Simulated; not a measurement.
# ZnO (P6_3mc): Au_Zn, q = 0, part 2 of 2

Wanted: the geometry of Au_Zn at charge 0 in ZnO (P6_3mc), and the states that it brings. We take a cell of 72 host atoms with 1 Zn taken out and 1 Au put in.

Plane-wave PAW DFT, r2SCAN; relaxation and single points of a defect supercell.

So far: Starting point; Relaxation, r2SCAN.

**3. Single point on the relaxed structure**

Level of this step: plane-wave PAW DFT, r2SCAN; single point of a neutral defect supercell on the structure relaxed with r2SCAN; PAW set soft_1.

Defect states can disperse in a cell of this size, so the energy is taken again at a 2×2×2 shifted mesh, on the relaxed structure. This run also reports how far each state near the gap is spread, and the spin density at the nuclei.

The sampling is now a 2×2×2 shifted mesh.

q0_M1.point/input.yaml reads:

```yaml
crystal:
  checkpoint: "../q0_M1.relax.run"
  host: checkpoint
basis:
  ecutwfc: 500
  xc_grid: 2
hamiltonian:
  xc: r2scan
  pseudopotentials: { kind: paw, paw: { folder: soft_1 } }
kpoints:
  mp_grid: { grid: [2, 2, 2], shift: [0.5, 0.5, 0.5] }
magnetization:
  spin_polarized: true
  initial_magnetization: 1
  spin_locking: { lock_magnetization: hard }
scf:
  occupations: { method: fermi_dirac, width: 0.01 }
  max_iter: 100
output:
  forces: true
  eigenvalues: true
  charged_corrections:
    epsilon: [5.3, 5.3, 5.34]
    static_epsilon: [10.07, 10.07, 10.93]
    defect_position: [0.444444, 0.555556, 0.500209]
  eigenstates: { localisation: true }
  populations: true
  efg: {}
  band_densities: [{ bands: [v1, v1] }, { bands: [c1, c1] }]
  write_density: true
  write_potential: true
  volumetric_format: npy
checkpoint:
  read: "../q0_M1.relax.run"
  write: "../q0_M1.point.run"
  compress: false
  write_wavefunctions: false
  write_every: 100000
```

Launch:

```sh
dft run input.yaml --threads 4 --pin off --max-ram 15073MiB --backend cpu --events-out ev --progress --plain --runs-dir out
```

Numbers of over 12 decimals in the logs are rounded to 6 here.

The log of the run:

```text
[...]
crystal.checkpoint: the structure is that of <dir>, a `relax` run, at its step 12: its result, under r2scan at a charge of 0 e; 72 atoms read, 0 with a starting moment; crystal.structure_sha256 for this input is
Au: output.efg is read without spin–orbit coupling, which moves field gradients at and beside such atoms by some per cent and up to a factor of two; PAW files take it under magnetization.noncollinear and magnetization.spin_orbit
[...]
Crystal: 72 atoms, lattice volume = 850.248 Å³
Basis set: ecut = 500 eV, 21561 PW (Γ), exchange–correlation on 144×144×160 points (8 copies of the dense FFT grid, shifted against one another)
Bands: 400, of which v1, the nominal top of the filled ones, is band 328 counted from 1 (327 counted from 0)
Symmetry: 1 space group operations
[...]
k-points: 4 of 8 (time reversal used)
[...]
Stability of the state it starts from, as read at its close in the collinear treatment: not read, because the mixer in use, unlike msr1, does not test its closes by its own steps (another_mixer); its run was given moments
Starting moments: Σ|m| = 1 μB on 72 of 72 sites; this step starts from the density that it was given
[...]
SCF iter  11: F=-150051.909502 eV  HF=-150051.909502 eV  |F-HF|=1.66e-9  |Δ(HF+E_count)|=   8.61e-9  Δρ=7.30e-7 (↑7.30e-7 ↓7.19e-7)  dr2=1.05e-8  dr2_τ=1.71e-10  dr2_m=1.62e-10  M=1.000 μB ∫|m|=1.150 μB  ethr=4.99e-12  ⟨swp⟩=7.0  Hψ=16050  notcnv=0
SCF 1 converged in 11 iterations: F = -150051.909502 eV  dr2 = 1.05e-8
[...]
this state was not tested for a lower state beside it, because the mixer in use, unlike msr1, does not test its closes by its own steps (another_mixer; see scf.mixing.algorithm and scf.lower_state_search)
SCF converged after 11 iterations
Magnetization: 1.0000 μB (328.0000 up, 327.0000 down)
Absolute magnetization: 1.1553 μB (∫|ρ↑−ρ↓|, with the PAW one-centre terms)
[...]
Per-site moments (μB) at R_I (Å): [(0.000143261, 0.811127), (0.000238563, 0.810187), (0.00226938, 0.803176), [... 69 left out ...]
Free energy (F): -150051.909502 eV
[...]
Internal energy: -150051.909502 eV  (E = F + TS)
E sigma→0 (E₀):  -150051.909502 eV
Fermi energy:    7.521937 (↑ 8.225544, ↓ 7.491462) eV
[...]
--- Forces (eV/Å), atoms counted from 1 ---
  atom   1  Zn    -0.00892864     0.00808146     0.00377652
  atom   2  Zn     0.00944184    -0.00525139     0.00754797
  [... 8 atoms left out ...]
  atom  11  O      0.01143993     0.08045371    -0.02550880
  [... 1 atom left out ...]
  atom  13  Zn    -0.00853809     0.00444057     0.00533724
  [... 16 atoms left out ...]
  atom  30  Zn     0.01152381    -0.00845224     0.00849148
  [... 4 atoms left out ...]
  atom  35  O      0.01089110    -0.00146832    -0.01240651
  [... 1 atom left out ...]
  atom  37  Zn    -0.00795735     0.00569646     0.01069904
  atom  38  Au     0.01669721    -0.01411491     0.02322587
  [... 1 atom left out ...]
  atom  40  O     -0.00399651     0.00149609     0.00123696
  [... 2 atoms left out ...]
  atom  43  O     -0.06326426    -0.05255632    -0.02346833
  [... 1 atom left out ...]
  atom  45  Zn    -0.00696765     0.00691700     0.00699264
  [... 16 atoms left out ...]
  atom  62  Zn     0.01005274    -0.00638184     0.00987129
  [... 10 atoms left out ...]
  max |Σ_I F_I| component: 4.83e-3 eV/Å
--- PAW observables at the nuclei: V_zz in 10²¹ V/m², potentials from the cell's mean, atoms counted from 1 ---
  [... 20 lines on atoms farther from the defect left out ...]
  atom  11  O  V_zz =    +5.704702   η = 0.2349   by run symmetry: allowed
            electrostatic potential = -623.793618 V   contact ρ = 2156.219806 e/Å³   contact ρ_s (e/Å³): all electrons +0.125635, valence +0.262313
  [... 2 lines on atoms farther from the defect left out ...]
  atom  13  Zn V_zz =    -1.698121   η = 0.7587   by run symmetry: allowed
[...]
atom  30  Zn V_zz =    -2.033699   η = 0.2373   by run symmetry: allowed
[...]
atom  35  O  V_zz =    +1.805188   η = 0.4784   by run symmetry: allowed
[...]
atom  37  Zn V_zz =    +1.959043   η = 0.7685   by run symmetry: allowed
[...]
atom  38  Au V_zz =   -13.738183   η = 0.4241   by run symmetry: allowed
[...]
atom  40  O  V_zz =    +2.343824   η = 0.8347   by run symmetry: allowed
[...]
atom  43  O  V_zz =    +5.705483   η = 0.2382   by run symmetry: allowed
[...]
atom  45  Zn V_zz =    -1.704070   η = 0.7579   by run symmetry: allowed
[...]
atom  62  Zn V_zz =    -2.037717   η = 0.2308   by run symmetry: allowed
[...]
--- Band table (eV; the first three rows and the last of 8) ---
[...]
[... further k-points left out ...]
--- Löwdin populations: 72 sites ---
  site symbol       q [e]    m [muB]
     0     Zn     10.5159    -0.0001
     1     Zn     10.5160     0.0001
  [... 8 atoms left out ...]
    10      O      7.1565     0.0897
  [... 1 atom left out ...]
    12     Zn     10.5137     0.0005
  [... 16 atoms left out ...]
    29     Zn     10.5119     0.0018
  [... 4 atoms left out ...]
    34      O      7.2319     0.1430
  [... 1 atom left out ...]
    36     Zn     10.5129     0.0017
    37     Au     18.1850     0.3647
  [... 1 atom left out ...]
    39      O      7.2292     0.1465
  [... 2 atoms left out ...]
    42      O      7.1562     0.0898
  [... 1 atom left out ...]
    44     Zn     10.5137     0.0005
  [... 16 atoms left out ...]
    61     Zn     10.5119     0.0018
  [... 10 atoms left out ...]
  spilling = 0.009050 (of n_electrons = 655.000000)
--- Band densities, each state counted as filled ---
  window                                       electrons  max residual (eV)  cut levels
  bands: [v1, v1]                    1.000000 + 1.000000             1.4e-4           0
  bands: [c1, c1]                    1.000000 + 1.000000             5.6e-5           0
```

The job ended after 9.3 min (4 threads of Arm Neoverse V1, shared host; peak memory 8.4 GiB; 37 min of CPU time).

Under r2SCAN at a 2×2×2 shifted mesh the largest force component on this structure is 0.08 eV/Å.

States next to the filling edge at the first k-point, on the run's own zero (eigenstates.tsv). The participation number counts the atoms that a state is spread over, of 72; bands count from 0.

```
spin  band  energy (eV)  occupation  participation  largest share on  share
down   321        6.724        1.00           50.9               O35   0.04
down   322        6.752        1.00           52.7               O64   0.04
down   323        6.795        1.00           42.3              Au38   0.08
down   324        6.884        1.00           48.5              Au38   0.06
down   325        6.944        1.00           56.0              Au38   0.05
down   326        7.166        1.00            8.3              Au38   0.21
down   327        7.816        0.00            6.1              Au38   0.36
down   328        9.856        0.00           69.2              Au38   0.03
down   329       10.643        0.00           59.9               O19   0.03
down   330       10.705        0.00           55.8              Au38   0.04
down   331       10.957        0.00           65.7              Au38   0.04
  up   322        6.730        1.00           57.0               O16   0.03
  up   323        6.765        1.00           43.4              Au38   0.08
  up   324        6.803        1.00           30.9              Au38   0.10
  up   325        6.908        1.00           46.5              Au38   0.07
  up   326        6.940        1.00           55.7               O40   0.05
  up   327        7.257        1.00            8.5              Au38   0.28
  up   328        9.820        0.00           69.2              Au38   0.03
  up   329       10.616        0.00           56.9              Au38   0.04
  up   330       10.664        0.00           58.4              Au38   0.03
  up   331       10.920        0.00           65.3              Au38   0.03
  up   332       11.487        0.00           53.8              Au38   0.05
```

Under r2SCAN at the first k-point of a 2×2×2 shifted mesh, the highest filled state is spin up, spread over 9 of 72 atoms, and the lowest empty one, 0.56 eV above it, is spin down, spread over 6 of 72 atoms.

Löwdin populations of the atoms near the centre, and their excess over far atoms of the same element, which can also hold differences between inequivalent host sites (the log counts sites from 0):

```
atom  distance from the centre (Å)  electrons  excess
Au38                          0.68     18.185       -
 O35                          1.98      7.232  -0.084
 O40                          2.05      7.229  -0.087
 O11                          2.30      7.156  -0.160
 O43                          2.30      7.156  -0.160
Zn37                          3.15     10.513  -0.004
Zn62                          3.16     10.512  -0.005
Zn30                          3.17     10.512  -0.005
```

The largest moments in the atoms' spheres: Au38 0.25, O40 0.12, O35 0.12, O43 0.07, O11 0.07, O36 0.04 μB.

Isotropic hyperfine couplings from the contact spin densities (Fermi contact term with core polarisation, no dipolar part), the largest:

```
atom  isotope  distance from the centre (Å)  contact spin density (e/Å³)  A (MHz)
Au38    197Au                          0.68                         32.8    378.2
 O40      17O                          2.05                        0.389    -34.9
 O35      17O                          1.98                        0.364    -32.7
 O36      17O                          3.27                        0.158    -14.2
 O19      17O                          3.74                        0.157    -14.1
 O11      17O                          2.30                        0.126    -11.3
 O43      17O                          2.30                        0.126    -11.3
Zn41     67Zn                          3.27                       -0.160     -6.7
 Zn9     67Zn                          3.27                       -0.159     -6.6
Zn46     67Zn                          3.31                       -0.158     -6.5
```

Spin density in the ac plane at fractional y = 0.556, through the centre, with atoms of Zn and O and Au within 0.45 Å of it.

Ten even steps from '_' (0.00 e/Å³) to '@' (0.30 e/Å³), each cell a mean:
```
______________________________________________________
______________________________________________________
______________________________________________________
______________________________________________________
______________________________________________________
______________________..::..__________________________
______________________--**::__________________________
____________________..####..__________________________
______________________----____________________________
______________________________________________________
______________________..______________________________
__________________....----____________________________
__________________**@@::--____________________________
__________________..::::::____________________________
__________________....::..____________________________
______________________________________________________
______________________________________________________
______________________________________________________
______________________::..____________________________
______________________..::____________________________
________________________..____________________________
______________________________________________________
______________________________________________________
______________________________________________________
```
Columns run along a (9.7 Å), rows up along c (10.4 Å). Atoms in or near the plane, at fractional coordinates: Zn at (0.11, 0.00), O at (0.11, 0.19), Zn at (0.10, 0.50), O at (0.11, 0.69), Zn at (0.44, 0.00), O at (0.44, 0.19), Au at (0.41, 0.47), O at (0.44, 0.70), Zn at (0.78, 0.00), O at (0.78, 0.19), Zn at (0.77, 0.50), O at (0.78, 0.69).

Electrostatic potential energy in the ac plane at fractional y = 0.556, through the centre, with atoms of Zn and O and Au within 0.45 Å of it. With pseudopotentials it is smooth inside the atoms' cores, unlike the true potential.

Ten even steps from '_' (-48 eV) to '@' (12 eV), each cell a mean:
```
%%==____::**@@@@@@%%==____..**@@@@@@%%==____::**@@@@@@
@@%%++++**@@@@@@@@@@##====**%%@@@@@@@@##++==**%%@@@@@@
@@@@@@@@@@@@@@@@@@@@@@@@@@@@@@@@@@@@@@@@@@@@@@@@@@@@@@
@@@@@@@@@@@@@@@@@@@@@@@@@@@@@@@@@@@@@@@@@@@@@@@@@@@@@@
@@@@@@@@@@@@@@@@@@@@@@@@@@@@@@@@@@@@@@@@@@@@@@@@@@@@@@
@@@@%%%%@@@@%%%%%%@@@@####%%@@%%##%%@@@@%%%%@@@@%%%%%%
@@##--::++@@@@%%%%@@**--::++%%%%%%%%@@##--::++%%@@%%%%
@@**::::==@@@@@@@@@@**::::++@@@@@@@@@@**::..==%%@@@@@@
@@%%**++##@@@@@@@@@@@@##**%%@@@@@@@@@@%%**++##@@@@@@@@
@@@@%%##%%@@@@@@@@@@@@@@@@@@@@@@@@@@@@@@%%%%@@@@@@@@@@
%%++::::==%%@@@@@@##****%%@@@@@@@@@@%%++::::++%%@@@@@@
##::____..##@@@@##--::::==%%@@@@@@@@##::____..**@@@@@@
%%--____::##@@%%++::....--##@@@@@@@@%%--____::##@@@@@@
@@##++++##@@@@@@##--::::==%%@@@@@@@@@@##++++##@@@@@@@@
@@@@@@@@@@@@@@@@@@##****%%@@@@@@@@@@@@@@@@@@@@@@@@@@@@
@@@@@@@@@@@@@@@@@@@@@@@@@@@@@@@@@@@@@@@@@@@@@@@@@@@@@@
@@@@@@@@@@@@@@@@@@@@@@@@@@@@@@@@@@@@@@@@@@@@@@@@@@@@@@
@@@@%%%%@@@@@@%%%%@@@@%%%%@@@@%%##%%@@@@%%%%@@@@%%%%%%
@@##----++@@@@%%%%@@##==--++@@@@%%%%@@##==--++%%@@%%%%
@@**::..==%%@@@@@@@@**::..==%%@@@@@@@@**::..==%%@@@@@@
@@@@**++##@@@@@@@@@@%%++++##@@@@@@@@@@@@**++##@@@@@@@@
@@@@%%##%%@@@@@@@@@@@@%%%%@@@@@@@@@@@@@@%%##%%@@@@@@@@
@@**--::==%%@@@@@@@@**--::++%%@@@@@@@@**--::==%%@@@@@@
%%--____..**@@@@@@%%--____..**@@@@@@%%--____..**@@@@@@
```
Columns run along a (9.7 Å; values clipped at the 3rd and 97th percentile), rows up along c (10.4 Å). Atoms in or near the plane, at fractional coordinates: Zn at (0.11, 0.00), O at (0.11, 0.19), Zn at (0.10, 0.50), O at (0.11, 0.69), Zn at (0.44, 0.00), O at (0.44, 0.19), Au at (0.41, 0.47), O at (0.44, 0.70), Zn at (0.78, 0.00), O at (0.78, 0.19), Zn at (0.77, 0.50), O at (0.78, 0.69).

Valence density in the ac plane at fractional y = 0.556, through the centre, with atoms of Zn and O and Au within 0.45 Å of it. It is the smooth field of the valence electrons, not physical close to the nuclei.

Values in e/Å³, 13 rows by 16 columns, each cell a mean:
```
 0  6  4  0  0  0  3  8  1  0  0  1  8  2  0  0
 0  0  0  0  0  0  0  0  0  0  0  0  0  0  0  0
 0  0  0  0  0  0  0  0  0  0  0  0  0  0  0  0
 1  4  3  0  0  0  3  4  1  0  0  1  4  2  0  0
 0  3  2  0  0  0  2  2  1  0  0  1  3  1  0  0
 0  3  2  0  0  0  1  0  0  0  0  1  3  1  0  0
 1 16  8  0  0  4  8  3  0  0  0  3 20  3  0  0
 0  1  0  0  0  2  5  2  0  0  0  0  1  0  0  0
 0  0  0  0  0  0  0  0  0  0  0  0  0  0  0  0
 0  1  1  0  0  0  1  1  0  0  0  1  1  1  0  0
 1  5  4  1  0  0  3  5  1  0  0  2  6  2  0  0
 0  1  1  0  0  0  1  1  0  0  0  0  1  1  0  0
 1 11  8  0  0  0  5 12  1  0  0  2 15  3  0  0
```
Columns run along a (9.7 Å), rows up along c (10.4 Å). Atoms in or near the plane, at fractional coordinates: Zn at (0.11, 0.00), O at (0.11, 0.19), Zn at (0.10, 0.50), O at (0.11, 0.69), Zn at (0.44, 0.00), O at (0.44, 0.19), Au at (0.41, 0.47), O at (0.44, 0.70), Zn at (0.78, 0.00), O at (0.78, 0.19), Zn at (0.77, 0.50), O at (0.78, 0.69).

From the caveats of place-levels on the r2SCAN run of this state at a 2×2×2 shifted mesh, each cut to its opening words:

- charge 0 (1 μB): flagged: stability check not made

**4. Results**

```json
{
  "charge": "0",
  "total moment": "1.00 μB, locked in the input",
  "energy gained in the first finished relaxation of this state as set up": "3.21 eV, from the randomly displaced start",
  "largest displacement from the ideal sites": "0.67 Å",
  "neighbours of Au38": "O 2.03, O 2.03, O 2.45, O 2.47, Zn 2.84, Zn 2.84, Zn 2.88, Zn 2.88 Å",
  "move of Au38 off its site": "0.67 Å",
  "highest filled state at the first k-point": "spin up, spread over 9 of 72 atoms",
  "lowest empty state at the first k-point": "0.56 eV above it, spin down, spread over 6 of 72 atoms",
  "largest moment in an atom's sphere": "0.25 μB on Au38",
  "largest contact hyperfine coupling": "378 MHz (197Au, Au38)"
}
```

In words: At charge 0 the cell relaxes by 3.21 eV from its start (a figure that depends in part on that start) in its first finished relaxation; after the last one (r2SCAN) atoms stand up to 0.67 Å from the ideal sites; at the first k-point the highest filled state is spread over 9 of 72 atoms and the lowest empty one lies 0.56 eV above it. place-levels (r2SCAN) holds charge 0 at 1 μB, and puts (+1/0) at -0.05 eV (with band filling) and (0/−1) at 0.72 eV above the valence top, with a gap of 1.23 eV. The energy fell by 3.209 eV from the randomly displaced start; against the sites as typed, Au38 ends farthest off, by 0.67 Å, once the mean shift is taken out. Au38 ends 0.68 Å from where it was put, so the defect's name tells the start alone. Limits: r2SCAN makes the gap too small and tends to spread out bound carriers; spin–orbit coupling, which can matter with heavy atoms, is left out.

[Logs are printed without paths, hosts, clocks, repeated set-up lines and the standing remarks that a program may print on its own settings, such as how far it seeks lower states.]

[Hosts, paths, dates, database ids (printed as entryN), source tags and the programs' standing remarks are cut or masked in the printed files.]

[A defect's name tells the site on which it was built; relaxed atoms can leave that site.]

[For some hosts the program warned that the k-mesh of the response run may be too coarse for force constants and the static dielectric constant; such warnings are not shown here.]
